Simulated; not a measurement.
# Bands by layer and vacuum level of the (100) face of fcc Pb (6-atom slab), part 2 of 2

Aim: the bands that angle-resolved photoemission would see on the (100) face of fcc Pb (6-atom slab), and the vacuum level. Spin–orbit coupling is left out of the bands unless a step names it.

DFT, PBEsol, plane-wave PAW, default files, scalar-relativistic.

So far, work function, upper face (eV): step 3 (relaxing the atoms) 3.84.

### Step 4. Layer-resolved bands, DOS and potential (continued)

Maxima picked by a test of local sharpness, so broad peaks and shoulders can be missing; peaks within 0.45 eV of a curve's cut are left out. Valence peaks, by row:

| photon energy (eV) | binding energy (eV) | height (% of the maximum within 13 eV) | main shell | its share (%) |
| --- | --- | --- | --- | --- |
| 21.2 | 7.75 | 36.06 | Pb 6s | 63.94 |
| 21.2 | 2.4 | 100 | Pb 6p | 97 |
| 21.2 | 1.7 | 88.31 | Pb 6p | 95.74 |
| 21.2 | 1 | 80.3 | Pb 6p | 95.62 |
| 21.2 | 0.35 | 73.08 | Pb 6p | 96.04 |
| 40.8 | 16.9 | 5262 | Pb 5d | 99.99 |
| 40.8 | 2.4 | 32.23 | Pb 6p | 66.62 |
| 40.8 | 1.65 | 29.95 | Pb 6p | 68.89 |
| 40.8 | 1 | 28.18 | Pb 6p | 69.36 |
| 40.8 | 0.35 | 25.62 | Pb 6p | 68.77 |
| 1487 | 16.95 | 5170 | Pb 5d | 99.97 |
| 1487 | 7.65 | 89.08 | Pb 6s | 69.78 |
| 1487 | 2.4 | 62.8 | Pb 6p | 70.69 |
| 1487 | 1.7 | 57.1 | Pb 6p | 65.87 |
| 1487 | 1 | 51.49 | Pb 6p | 65.11 |
| 1487 | 0.35 | 46.66 | Pb 6p | 66.23 |
| 5950 | 16.95 | 2999 | Pb 5d | 99.93 |
| 5950 | 7.6 | 100 | Pb 6s | 81.06 |
| 5950 | 2.4 | 70.51 | Pb 6p | 76.64 |
| 5950 | 1.7 | 64.37 | Pb 6p | 70.58 |
| 5950 | 1 | 57.79 | Pb 6p | 69.7 |
| 5950 | 0.35 | 52.24 | Pb 6p | 71.25 |

From the Fermi level. Table of planar mean, electrostatic potential by z:

| z (Å) | planar mean, electrostatic potential (eV) |
| --- | --- |
| 0.0 | 3.83 |
| 0.5 | 3.83 |
| 1.0 | 3.83 |
| 1.5 | 3.83 |
| 2.0 | 3.83 |
| 2.5 | 3.83 |
| 3.0 | 3.83 |
| 3.5 | 3.81 |
| 4.0 | 3.77 |
| 4.5 | 3.63 |
| 5.0 | 3.13 |
| 5.5 | 1.49 |
| 6.0 | -5.06 |
| 6.5 | -9.50 |
| 7.0 | -9.03 |
| 7.5 | -3.49 |
| 8.0 | -2.31 |
| 8.5 | -8.42 |
| 9.0 | -9.71 |
| 9.5 | -6.65 |
| 10.0 | -0.105 |
| 10.5 | -1.29 |
| 11.0 | -8.14 |
| 11.5 | -9.75 |
| 12.0 | -7.10 |
| 12.5 | -0.531 |
| 13.0 | -1.67 |
| 13.5 | -8.33 |
| 14.0 | -9.73 |
| 14.5 | -6.75 |
| 15.0 | -0.205 |
| 15.5 | -1.16 |
| 16.0 | -8.02 |
| 16.5 | -9.75 |
| 17.0 | -7.23 |
| 17.5 | -1.34 |
| 18.0 | -5.27 |
| 18.5 | -9.51 |
| 19.0 | -9.02 |
| 19.5 | -3.01 |
| 20.0 | 2.09 |
| 20.5 | 3.32 |
| 21.0 | 3.68 |
| 21.5 | 3.79 |
| 22.0 | 3.82 |
| 22.5 | 3.83 |
| 23.0 | 3.83 |
| 23.5 | 3.83 |
| 24.0 | 3.83 |
| 24.5 | 3.83 |
| 25.0 | 3.83 |

Window up to 1.6 eV. Shell moments, by row:

| element | shell | occupied states an atom | centre of occupied part (eV) | rms width of occupied part (eV) | centre up to the window's top (eV) | rms width up to the window's top (eV) |
| --- | --- | --- | --- | --- | --- | --- |
| Pb | 6s | 1.828 | -7.611 | 2.537 | -7.27 | 2.99 |
| Pb | 6p | 2.143 | -3.208 | 3.194 | -1.97 | 3.272 |
| Pb | 5d | 9.99 | -16.91 | 0.5451 | -16.9 | 0.6566 |

The spectra weight each projected shell by its atomic cross section (Dirac–Hartree–Slater) and angular factor, for unpolarised light with the analyser at 60° from the beam. Broadening, on top of any smearing of the DOS itself: a Gaussian of 0.2 eV and a Lorentzian of 0.2 eV plus 0.05 times the binding energy (full widths), Fermi edge at 300 K. Each atom is damped by exp[−depth/(λ cos θ)], θ = 60° from the normal, λ from the universal curve. Curves are cut 10 eV under the photon energy, above any shell that the free atom's threshold puts out of reach, or at the lower edge of the window: 11.2 eV at 21.2 eV, 19.1 eV at 40.8 eV, 19.1 eV at 1486.7 eV and 19.1 eV at 5950 eV. Dipole terms alone, which is rough above 3 keV; no background, satellites or final-state effects.

How the area divides among the shells (%):

| shell | 21.2 eV | 40.8 eV | 1486.7 eV | 5950 eV |
| --- | --- | --- | --- | --- |
| Pb 6s | 19.9 | 0.1 | 2.4 | 5.2 |
| Pb 6p | 80.1 | 0.8 | 1.6 | 3.2 |
| Pb 5d | 0.0 | 99.1 | 96.0 | 91.6 |

Regions along c: top from 15.2 to 22.7 Å, middle from 10.2 to 15.2 Å.

States with weight above 0.08 nearest the zero at (½,0) of the zone, within the window kept, -8.0 to 1.8 eV (levels that the program groups as degenerate share a row):

| E (eV) | weight, total | weight, top | weight, middle |
| --- | --- | --- | --- |
| -6.69 | 2.00 | 0.63 | 0.75 |
| -6.59 | 2.00 | 0.89 | 0.22 |
| -3.21 | 2.00 | 0.54 | 0.92 |
| -2.83 | 2.00 | 0.90 | 0.21 |
| -1.97 | 2.00 | 0.55 | 0.91 |
| -0.58 | 2.00 | 0.54 | 0.92 |
| 0.45 | 2.00 | 0.48 | 1.03 |
| 0.76 | 2.00 | 0.88 | 0.24 |
| 1.08 | 2.00 | 0.79 | 0.41 |
| 1.66 | 2.00 | 0.59 | 0.81 |

States with weight above 0.08 nearest the zero at Γ of the zone, within the window kept, -8.0 to 1.8 eV (levels that the program groups as degenerate share a row):

| E (eV) | weight, total | weight, top | weight, middle |
| --- | --- | --- | --- |
| -7.13 | 1.00 | 0.30 | 0.39 |
| -2.75 | 1.00 | 0.29 | 0.41 |
| -1.38 | 1.00 | 0.42 | 0.16 |
| 0.33 | 1.00 | 0.35 | 0.29 |

States with weight above 0.08 nearest the zero at (0,½) of the zone, within the window kept, -8.0 to 1.8 eV (levels that the program groups as degenerate share a row):

| E (eV) | weight, total | weight, top | weight, middle |
| --- | --- | --- | --- |
| -3.93 | 2.00 | 0.49 | 1.01 |
| -2.97 | 2.00 | 0.88 | 0.24 |
| -1.69 | 2.00 | 0.61 | 0.77 |
| 1.01 | 2.00 | 0.64 | 0.72 |

States with weight above 0.08 nearest the zero at (½,½) of the zone, within the window kept, -8.0 to 1.8 eV (levels that the program groups as degenerate share a row):

| E (eV) | weight, total | weight, top | weight, middle |
| --- | --- | --- | --- |
| -3.93 | 2.00 | 0.49 | 1.01 |
| -2.97 | 2.00 | 0.88 | 0.24 |
| -1.69 | 2.00 | 0.61 | 0.77 |
| 1.01 | 2.00 | 0.64 | 0.72 |

The largest force component on a free atom is 0.032 eV/Å, a little over the usual target of 0.03 eV/Å. At the Fermi level the DOS is 2.35 states/eV a cell, and on the broadened curves Pb 6p holds 89 % of the total there.

### Step 5. Results

```json
{"work function": "3.83 eV"}
```

What this shows: The Fermi level of the (100) face of fcc Pb (6-atom slab) lies 3.83 eV below the vacuum. No level with weight over 0.3 between −3.0 and 1.8 eV at the labelled points has over 36 % of its weight in the top region and under 6 % in the middle, the test used here for a surface state; levels near these limits can still be surface states of a thicker slab. At 21.2 eV the valence spectrum has its highest listed peaks within 10.8 eV at 0.3 eV (Pb 6p), 1.0 eV (Pb 6p), 1.7 eV (Pb 6p), 2.4 eV (Pb 6p) and 7.8 eV (Pb 6s). At 1486.7 eV the valence spectrum has its highest listed peaks within 13 eV at 0.3 eV (Pb 6p), 1.0 eV (Pb 6p), 1.7 eV (Pb 6p), 2.4 eV (Pb 6p) and 7.7 eV (Pb 6s), and the deeper Pb 5d line at 16.9 eV is higher still (without the spin–orbit splitting that a measurement shows). The shell named is the one with most of the intensity, cross sections included, not always the one with most states there. Semilocal functionals put filled localised shells such as Pb 5d too near the top of the filled states. Small or evenly spaced maxima in the DOS and spectra can be ripples of the k-mesh or the slab's few quantum-well levels. Spin–orbit coupling is left out, which matters for the heavy atoms here. The slab's own atoms span 12.0 Å, so bulk bands appear as a few quantum-well levels, and states of the two faces can mix.

Run times and hardware (PBEsol, Pb, cutoff 420 eV), all on 2 threads of Arm Neoverse V2, shared host:

| run | atoms | k-mesh | dense mesh | wall time |
| --- | --- | --- | --- | --- |
| SCF, fields at the nuclei and DOS | 1 | 14×14×14 | 20×20×20 | 4.2 s |
| relaxation of atoms | 6 | 12×12×1 | – | 47 s |
| SCF, states at listed k-points, fields at the nuclei and DOS | 6 | 16×16×1 | – | 34 s |

[Logs are printed without paths, hosts, clocks, repeated set-up lines and the standing remarks that a program may print on its own settings, such as how far it seeks lower states.]

[Hosts, paths, dates, database ids (printed as entryN), source tags and the programs' standing remarks are cut or masked in the printed files.]

[Maps of the electrostatic potential energy from the program leave out the sawtooth potential of an applied field or a dipole correction, so their vacuum need not be flat; work functions include it.]
